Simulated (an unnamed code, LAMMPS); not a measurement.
**How settings change the result for amorphous polythiophene (as short chains C26S6H18) at 400 K (200 atoms)**

One fixed geometry of amorphous polythiophene (as short chains C26S6H18) at 400 K (200 atoms) is solved on a ladder of settings. A setting counts as converged where the r.m.s. difference of forces stays under 1 % of the r.m.s. force.

Main program and level: unnamed code; Kohn-Sham DFT, PBE+D4, PAW (set soft_2), plane waves.

### Step 1. Starting point

The cell holds 200 atoms: 104 C, 24 S and 72 H. Its edges and angles: a = 13.940 Å, b = 13.940 Å, c = 13.940 Å, α = 90.0°, β = 90.0°, γ = 90.0°. 4 polythiophene chains of 6 units with methyl end groups placed at random, at 1.28 g/cm³; overlaps pushed apart, then 20 ps at 800 K with MMFF94 bonds, angles, torsions, charges and radii (Halgren, J. Comput. Chem. 17, 490 (1996)) in harmonic and 12-6 forms. Snapshot after 30 ps at 400 K and fixed volume.

Limits known from the start: The network of contacts between molecules at the start is that of the classical potential that made the cell, and needn't be the one that DFT or experiment would give. The density was typed from a rule of thumb and may lie off the real one at this temperature. Sampling is at Γ alone, for a cell whose shortest periodic width is 14 Å.

### Step 2. The classical run that made the cell

A classical potential supplies the starting structure, since it reaches far longer times than DFT.

This step: classical MD, MMFF94 bonds, angles, torsions, charges and radii (Halgren, J. Comput. Chem. 17, 490 (1996)) in harmonic and 12-6 forms; charges of ions scaled by 0.8 (LAMMPS 22 Jul 2025 - Update 4).

Input file in.lmp:

```
# amorphous polythiophene
units real
atom_style full
boundary p p p
bond_style harmonic
angle_style harmonic
dihedral_style opls
improper_style harmonic
special_bonds lj 0 0 0.5 coul 0 0 0.75
read_data data.lmp
neigh_modify delay 0 every 1 check yes one 4000
comm_modify cutoff 12.0
timestep 0.5
thermo_style custom step time temp pe press density
thermo_modify norm yes
# push overlapping molecules apart
pair_style soft 2.6
pair_coeff * * 0.0
variable a equal ramp(1,60)
fix ad all adapt 1 pair soft a * * v_a
velocity all create 800 191439 mom yes dist gaussian
fix lim all nve/limit 0.03
fix lan all langevin 800 800 50 191440 zero yes
thermo 1000
run 3000 post no
unfix ad
pair_style lj/cut/coul/long 9.0
pair_modify mix arithmetic tail yes
pair_coeff 1 1 0.0678 3.3680   # C
pair_coeff 2 2 0.0678 3.5860   # C
pair_coeff 3 3 0.2681 3.7370   # S
pair_coeff 4 4 0.0216 2.5400   # H
kspace_style pppm 1.0e-4
thermo 100
# [... 16 lines left out ...]
compute msd all msd com yes
thermo 7500
fix md all nvt temp 400 400 100
run 30000 post no
print "== T400: mean square displacement over the hold $(c_msd[4]:%.2f) A^2"
unfix md
uncompute msd
write_dump all custom T400.dump id type xs ys zs modify sort id
```

Launch:

```console
$ lmp -in in.lmp -log none -nocite
```

Numbers of over 12 decimals in the logs are rounded to 6 here.

Log:

```text
LAMMPS (22 Jul 2025 - Update 4)
Reading data file ...
  orthogonal box = (0 0 0) to (13.93957 13.93957 13.93957)
  200 atoms
  orthogonal box = (0 0 0) to (13.93957 13.93957 13.93957)
  220 bonds
  360 angles
  464 dihedrals
  96 impropers
   Step          Time           Temp          PotEng         Press         Density
         0   0              800            1.1946153     -2401.8572      1.2820005
      1000   500            709.62793      2.4553053      8532.6324      1.2820005
      2000   1000           645.94266      2.5313082      3059.7883      1.2820005
      3000   1500           738.50382      2.2087328      18447.059      1.2820005
[... 29 lines left out ...]
   Step          Time           Temp          PotEng         Press         Density
[... 4 lines left out ...]
   Step          Time           Temp          PotEng         Press         Density
[... 2 lines left out ...]
     52500   51500          409.51953      1.1257437     -1742.1615      1.2820005
     60000   59000          433.23107      1.1936541      9766.0758      1.2820005
     67500   66500          348.2257       0.95876814    -1887.1641      1.2820005
     72000   71000          431.75732      1.0413922     -7448.8883      1.2820005
== T400: mean square displacement over the hold 3.31 A^2
```

The input also reads data.lmp (atoms, bonds and types; not printed here).

### Step 3. Plane-wave single point

The first run fixes the reference, at a cutoff of 420 eV.

Input file input.yaml:

```yaml
crystal:
  lattice:
    - [13.93957, 0.0, 0.0]
    - [0.0, 13.93957, 0.0]
    - [0.0, 0.0, 13.93957]
  atoms:
    - { symbol: C, position: [0.1154, 0.49245, 0.96148] }
    - { symbol: C, position: [0.02775, 0.5472, 0.94603] }
    - { symbol: C, position: [0.93305, 0.52417, 0.96668] }
    - { symbol: C, position: [0.86858, 0.60621, 0.96241] }
    - { symbol: C, position: [0.9128, 0.68341, 0.92577] }
    - { symbol: S, position: [0.03108, 0.66028, 0.90004] }
    - { symbol: C, position: [0.86922, 0.77488, 0.90908] }
    - { symbol: C, position: [0.77727, 0.80848, 0.93557] }
    - { symbol: C, position: [0.7589, 0.89768, 0.89187] }
    - { symbol: C, position: [0.83014, 0.9347, 0.8338] }
    - { symbol: S, position: [0.93117, 0.87383, 0.85726] }
    - { symbol: C, position: [0.82959, 0.02001, 0.78231] }
    - { symbol: C, position: [0.74701, 0.05732, 0.73978] }
    - { symbol: C, position: [0.76615, 0.14101, 0.68709] }
    - { symbol: C, position: [0.85966, 0.17164, 0.69193] }
    - { symbol: S, position: [0.93026, 0.0939, 0.76271] }
    - { symbol: C, position: [0.90191, 0.24524, 0.63531] }
    - { symbol: C, position: [0.87412, 0.27185, 0.54189] }
    - { symbol: C, position: [0.9248, 0.3502, 0.50677] }
    - { symbol: C, position: [0.99048, 0.38518, 0.56658] }
    - { symbol: S, position: [0.9793, 0.32807, 0.67575] }
    - { symbol: C, position: [0.04777, 0.47128, 0.55757] }
    - { symbol: C, position: [0.02654, 0.55457, 0.50235] }
    - { symbol: C, position: [0.07431, 0.63741, 0.53667] }
    - { symbol: C, position: [0.14004, 0.61456, 0.60423] }
    - { symbol: S, position: [0.15002, 0.49228, 0.62011] }
    - { symbol: C, position: [0.197, 0.6796, 0.66246] }
    - { symbol: C, position: [0.22811, 0.66841, 0.75687] }
    - { symbol: C, position: [0.28674, 0.74558, 0.79402] }
    - { symbol: C, position: [0.30152, 0.81087, 0.71788] }
    - { symbol: S, position: [0.22521, 0.79378, 0.62661] }
    - { symbol: C, position: [0.37802, 0.88755, 0.72028] }
    [... 162 atom lines left out ...]
    - { symbol: H, position: [0.54796, 0.37269, 0.83855] }
    - { symbol: H, position: [0.38961, 0.32221, 0.76046] }
    - { symbol: H, position: [0.22295, 0.25345, 0.78734] }
    - { symbol: H, position: [0.15257, 0.09155, 0.91272] }
    - { symbol: H, position: [0.16749, 0.05592, 0.79017] }
    - { symbol: H, position: [0.22361, 0.98195, 0.88111] }
kpoints:
  mp_grid: { grid: [1, 1, 1] }
hamiltonian:
  xc: pbe
  dispersion: d4
scf:
  occupations: { method: fixed }
output:
  forces: true
  stress: true
  populations: true
  dos:
    method: { smearing: { sigma: 0.08 } }
    de: 0.1
    projected: { site_lists: { C: [C], H: [H], S: [S] } }
  eigenvalues: true
  write_density: true
  write_potential: true
  volumetric_format: npy
  elf: true
```

Launch:

```console
$ dft run input.yaml --threads 8 --pin off --max-ram 15872MiB --backend cpu --events-out ev --progress --plain --runs-dir out
```

Log:

```text
Engine: dft, x86_64-unknown-linux-gnu
Pseudopotentials: kind: paw
Pseudopotential: C, paw, valence charge 4, recommended cutoff 420 eV (normal), C.paw
Pseudopotential: S, paw, valence charge 6, recommended cutoff 420 eV (normal), S.paw
Pseudopotential: H, paw, valence charge 1, recommended cutoff 420 eV (normal), H.paw
[... 5 lines on functional and potentials left out ...]
Crystal: 200 atoms, lattice volume = 2708.620 Å³
Basis set: ecut = 420 eV, 52923 PW (Γ), exchange–correlation on 192×192×192 points (8 copies of the dense FFT grid, shifted against one another)
Bands: 516, of which v1, the nominal top of the filled ones, is band 316 counted from 1 (315 counted from 0)
Symmetry: 1 space group operations
Space group: P1 (ITA 1), of the structure as read, at distance tolerance 1.4e-4 Å
k-points: 1
[... 7 lines on functional and potentials left out ...]
Initial density: superposition of atomic densities (neutral atoms: chi_scale 0, normalization atom), corrected by the library's trained network
Initial wavefunctions: pseudopotential atomic-orbital guess
Functional: x = pbe(κ = 0.804, μ = 0.219515), c = pbe(β = 0.066725)
SCF iter   1: F=—  HF=-48886.079836 eV  |F-HF|=—  |Δ(HF+E_count)|=         —  Δρ=6.80e-3  dr2=2.50e0  ethr=1.77e-3  ⟨swp⟩=5.0  Hψ=1871  notcnv=0  defer=197
preconditioner: auto → Resta (q_TF=auto, 2.141 Å⁻¹)  ε∞=2.7  [insulator: Δε(μ)=1.531 eV  Ē_g=13.767 eV  n_scr=460 (ndim 8)  ℏωp=17.9 eV  f_vac=0.206  ε∞_Penn≈2.7]
SCF iter   2: F=—  HF=-48885.474814 eV  |F-HF|=—  |Δ(HF+E_count)|=   6.05e-1  Δρ=3.04e-3  dr2=2.35e-1  ethr=3.96e-4  ⟨swp⟩=2.0  Hψ=678  notcnv=0  defer=198
SCF iter   3: F=—  HF=-48885.469264 eV  |F-HF|=—  |Δ(HF+E_count)|=   5.55e-3  Δρ=1.27e-3  dr2=5.42e-2  ethr=3.72e-5  ⟨swp⟩=2.0  Hψ=516  notcnv=0  defer=198
SCF iter   4: F=—  HF=-48885.477970 eV  |F-HF|=—  |Δ(HF+E_count)|=   8.71e-3  Δρ=4.74e-4  dr2=1.20e-2  ethr=8.58e-6  ⟨swp⟩=2.0  Hψ=613  notcnv=0  defer=198
SCF iter   5: F=—  HF=-48885.477718 eV  |F-HF|=—  |Δ(HF+E_count)|=   2.52e-4  Δρ=1.79e-4  dr2=1.44e-3  ethr=1.90e-6  ⟨swp⟩=2.0  Hψ=618  notcnv=0  defer=198
SCF iter   6: F=—  HF=-48885.478046 eV  |F-HF|=—  |Δ(HF+E_count)|=   3.28e-4  Δρ=7.19e-5  dr2=2.28e-4  ethr=2.27e-7  ⟨swp⟩=2.0  Hψ=611  notcnv=0  defer=194
SCF iter   7: F=—  HF=-48885.478102 eV  |F-HF|=—  |Δ(HF+E_count)|=   5.58e-5  Δρ=3.10e-5  dr2=4.50e-5  ethr=3.60e-8  ⟨swp⟩=2.0  Hψ=629  notcnv=0  defer=192
SCF iter   8: F=—  HF=-48885.480136 eV  |F-HF|=—  |Δ(HF+E_count)|=   2.03e-3  Δρ=9.93e-6  dr2=4.45e-6  ethr=7.11e-9  ⟨swp⟩=2.0  Hψ=701  notcnv=0  defer=192
SCF iter   9: F=—  HF=-48885.480136 eV  |F-HF|=—  |Δ(HF+E_count)|=   2.58e-7  Δρ=4.51e-6  dr2=8.81e-7  ethr=7.04e-10  ⟨swp⟩=2.0  Hψ=616  notcnv=0  defer=192
SCF iter  10: F=—  HF=-48885.480137 eV  |F-HF|=—  |Δ(HF+E_count)|=   6.73e-8  Δρ=1.64e-6  dr2=1.19e-7  ethr=1.39e-10  ⟨swp⟩=2.0  Hψ=615  notcnv=0  defer=192
SCF iter  11: F=-48885.480137 eV  HF=-48885.480137 eV  |F-HF|=1.28e-8  |Δ(HF+E_count)|=   7.56e-9  Δρ=7.22e-7  dr2=2.45e-8  ethr=1.58e-11  ⟨swp⟩=21.0  Hψ=5151  notcnv=0
SCF 1 converged in 11 iterations: F = -48885.480137 eV  dr2 = 2.45e-8
  greatest PAW one-centre occupation: 0.867 electrons in one spin orbital (limit 2), on the S atom at site 110 (counted from 0), in its partial waves of l = 0
WARN: The input density's exchange-correlation potential varies sharply where the density is thin. Do not read a vacuum level from v_tot or v_xc, or from such a field of the output density. On a cell that repeats whose density bears no net charge and no dipole along the vacuum's axis use v_es (v_loc + v_h of the components); [...]
SCF converged after 11 iterations
Free energy (F): -48885.480137 eV
Harris-Foulkes:  -48885.480137 eV  (|F-HF|=1.28e-8)
Internal energy: -48885.480137 eV  (E = F + TS)
E sigma→0 (E₀):  -48885.480137 eV
Fermi energy:    1.737369 eV
--- Per-component energies (eV) ---
  E_band       = -3966.477665
  E_kinetic    = 13004.977063
  E_local      = -39139.822529  (includes V_loc(G=0)·N_el)
  E_nonlocal   = 3656.713905
  E_hartree    = 14238.466296
  E_xc         = -7953.810337
  E_vxc        = -9087.657487  (∫ρ·V_xc dr)
  E_paw        = -24780.872560  (= ΣΔE_a)
  E_vpaw       = -877.519359  (= ΣTr[D̂ρ^β])
  E_aug_tail   = -0.098142  (compensation charges beyond the density's cutoff)
  E_ewald      = -7893.576530
  E_disp       = -17.457303  (pairwise vdW)
  E_smearing   = -0.000000  (= −TS)
  E_closure    = 0.000000  (closes the sum)
  Σ components = -48885.480137   (vs F -48885.480137, Δ=0.00e0)
--- Forces (eV/Å), atoms counted from 1 ---
  atom   1  C      1.71100230     0.03704005    -2.24970786
  atom   2  C     -2.29576655    -0.72883015    -0.00841946
  atom   3  C      0.31456315     1.87303177     0.47007941
  atom   4  C      0.16533314    -3.10793410     0.63150116
  atom   5  C      0.12329975     1.89141965    -0.36403329
  atom   6  S      0.88501541     0.99926455    -0.30889917
  atom   7  C     -0.14450692     1.37640551     0.63527319
  atom   8  C      1.64187513     0.83744992    -1.67698001
  atom   9  C      0.31715633    -0.98697417    -0.45042057
  atom  10  C      0.18294091    -0.40187147     1.83549624
  atom  11  S      1.59376302    -2.26922165    -0.72288149
  atom  12  C     -0.62844888     1.42166465    -0.69385157
  atom  13  C      0.78048280     0.57641339    -0.64984255
  atom  14  C     -0.44324519     0.65587704    -0.57347278
[...]
atom 199  H     -1.04602399    -0.32954054    -0.97113134
  atom 200  H     -0.69867246     1.40181732    -0.21084213
  max |Σ_I F_I| component: 2.19e-5 eV/Å
--- Stress (GPa, compression-positive) ---
        2.150139       0.762922       0.125037
        0.762923       0.903213      -0.807639
        0.125037      -0.807639       1.051499
  P = ⅓ Tr σ = 1.3683 GPa (13.683 kbar)
--- Band table (eV) ---
  k-point 0: bands = ["-16.8626", "-16.8219", "-16.7457", "-16.6966", [... 500 levels ...], "10.1198", "10.1591", "10.2036", "10.2317", "10.2712", "10.3155", "10.3238", "10.3342", "10.3633", "10.3877", "10.4285", "10.4317"]
--- Löwdin populations: 200 sites ---
  site symbol       q [e]
     0      C      4.4481
     1      C      4.0876
     2      C      4.1841
[...]
199      H      0.8086
  spilling = 0.012738 (of n_electrons = 632.000000)
```

It took 21 s on 8 threads of Intel Xeon Platinum 8488C (Sapphire Rapids), shared host; peak memory 3.8 GiB; 2.6 min of CPU time.

The program notes that the exchange-correlation potential is rough where the density is thin.

The run gave:

```yaml
free_energy: -48885.4801 eV
free_energy_per_atom: -244.4274 eV/atom
scf_cycles: 11
pressure: 1.368 GPa
r_m_s_force_component: 1.075 eV/Å
longest_force: 4.986 eV/Å
fermi_energy: 1.737 eV
spacing_of_highest_filled_and_lowest_empty_level: 1.267 eV
spilling_of_the_projection: 0.01274
```

The r.m.s. force component of 1.1 eV/Å and the pressure of 1.4 GPa set the scale for the differences below.

### Step 4. Functional r2SCAN+D4 (500 eV)

The meta-GGA r2SCAN uses the kinetic energy density as well as the density and its gradient. Besides, the parameters of the dispersion term change with the functional and the cutoff goes from 420 to 500 eV.

This step: Kohn-Sham DFT, r2SCAN+D4, PAW (set soft_2), plane waves (unnamed code).

input.yaml, the sections that differ from step 3:

```yaml
hamiltonian:
  xc: r2scan
  dispersion: d4
output:
  forces: true
  stress: true
  populations: true
  dos:
    method: { smearing: { sigma: 0.1 } }
    de: 0.1
    projected: { site_lists: { C: [C], H: [H], S: [S] } }
  eigenvalues: true
# crystal, kpoints, scf: as in step 3
```

Log:

```text
[...]
Crystal: 200 atoms, lattice volume = 2708.620 Å³
Basis set: ecut = 500 eV, 68699 PW (Γ), exchange–correlation on 432×432×432 points (64 copies of the dense FFT grid, shifted against one another)
Bands: 516, of which v1, the nominal top of the filled ones, is band 316 counted from 1 (315 counted from 0)
Symmetry: 1 space group operations
[...]
k-points: 1
[...]
SCF iter   1: F=—  HF=-49045.224121 eV  |F-HF|=—  |Δ(HF+E_count)|=         —  Δρ=7.73e-3  dr2=2.12e0  dr2_τ=2.21e1  ethr=1.77e-3  ⟨swp⟩=5.0  Hψ=1871  notcnv=0  defer=197
[...]
SCF iter  10: F=—  HF=-49044.615633 eV  |F-HF|=—  |Δ(HF+E_count)|=   1.73e-6  Δρ=1.55e-6  dr2=1.30e-7  dr2_τ=9.47e-9  ethr=1.71e-10  ⟨swp⟩=2.0  Hψ=640  notcnv=0  defer=192
SCF iter  11: F=-49044.615633 eV  HF=-49044.615633 eV  |F-HF|=4.63e-8  |Δ(HF+E_count)|=   3.54e-7  Δρ=7.76e-7  dr2=3.15e-8  dr2_τ=2.43e-9  ethr=1.58e-11  ⟨swp⟩=18.0  Hψ=3850  notcnv=0
SCF 1 converged in 11 iterations: F = -49044.615633 eV  dr2 = 3.15e-8
[...]
SCF converged after 11 iterations
Free energy (F): -49044.615633 eV
[...]
Internal energy: -49044.615633 eV  (E = F + TS)
E sigma→0 (E₀):  -49044.615633 eV
Fermi energy:    1.615665 eV
[...]
Σ components = -49044.615633   (vs F -49044.615633, Δ=0.00e0)
--- Forces (eV/Å), atoms counted from 1 ---
  atom   1  C      1.85381912    -0.00748471    -2.30164908
  atom   2  C     -2.53205047    -0.71508334     0.00108155
  atom   3  C      0.47136346     1.88849729     0.53684715
  atom   4  C      0.22691654    -3.03831969     0.60809615
[...]
atom 200  H     -0.76052756     1.61414597    -0.25114508
  max |Σ_I F_I| component: 1.21e-4 eV/Å
--- Stress (GPa, compression-positive) ---
        0.692903       0.478377      -0.107447
        0.478377      -0.461668      -0.424729
       -0.107447      -0.424729      -0.099831
  P = ⅓ Tr σ = 0.0438 GPa (0.438 kbar)
--- Band table (eV) ---
[...]
--- Löwdin populations: 200 sites ---
  site symbol       q [e]
     0      C      4.4421
     1      C      4.0835
     2      C      4.1844
[...]
199      H      0.8101
  spilling = 0.012909 (of n_electrons = 632.000000)
```

Wall time 47 s (8 threads); peak memory 8 GiB.

Forces differ from the reference by 114 meV/Å r.m.s., 11 % of their size; the pressure by -1.3 GPa and the gap by +0.098 eV. It took 47 s and 11 cycles; the reference's time can't be set against it, since the two runs asked for unlike analyses.

[end of part 1 of 3]

[Logs are printed without paths, hosts, clocks, repeated set-up lines and the standing remarks that a program may print on its own settings, such as how far it seeks lower states.]

[Hosts, paths, dates, database ids (printed as entryN), source tags and the programs' standing remarks are cut or masked in the printed files.]

[The MMFF94 radii named for the starting cell were scaled by 0.96; in molecules described by MMFF94, hydrogen bound to N, O or S took a small fixed 12-6 site in their place.]
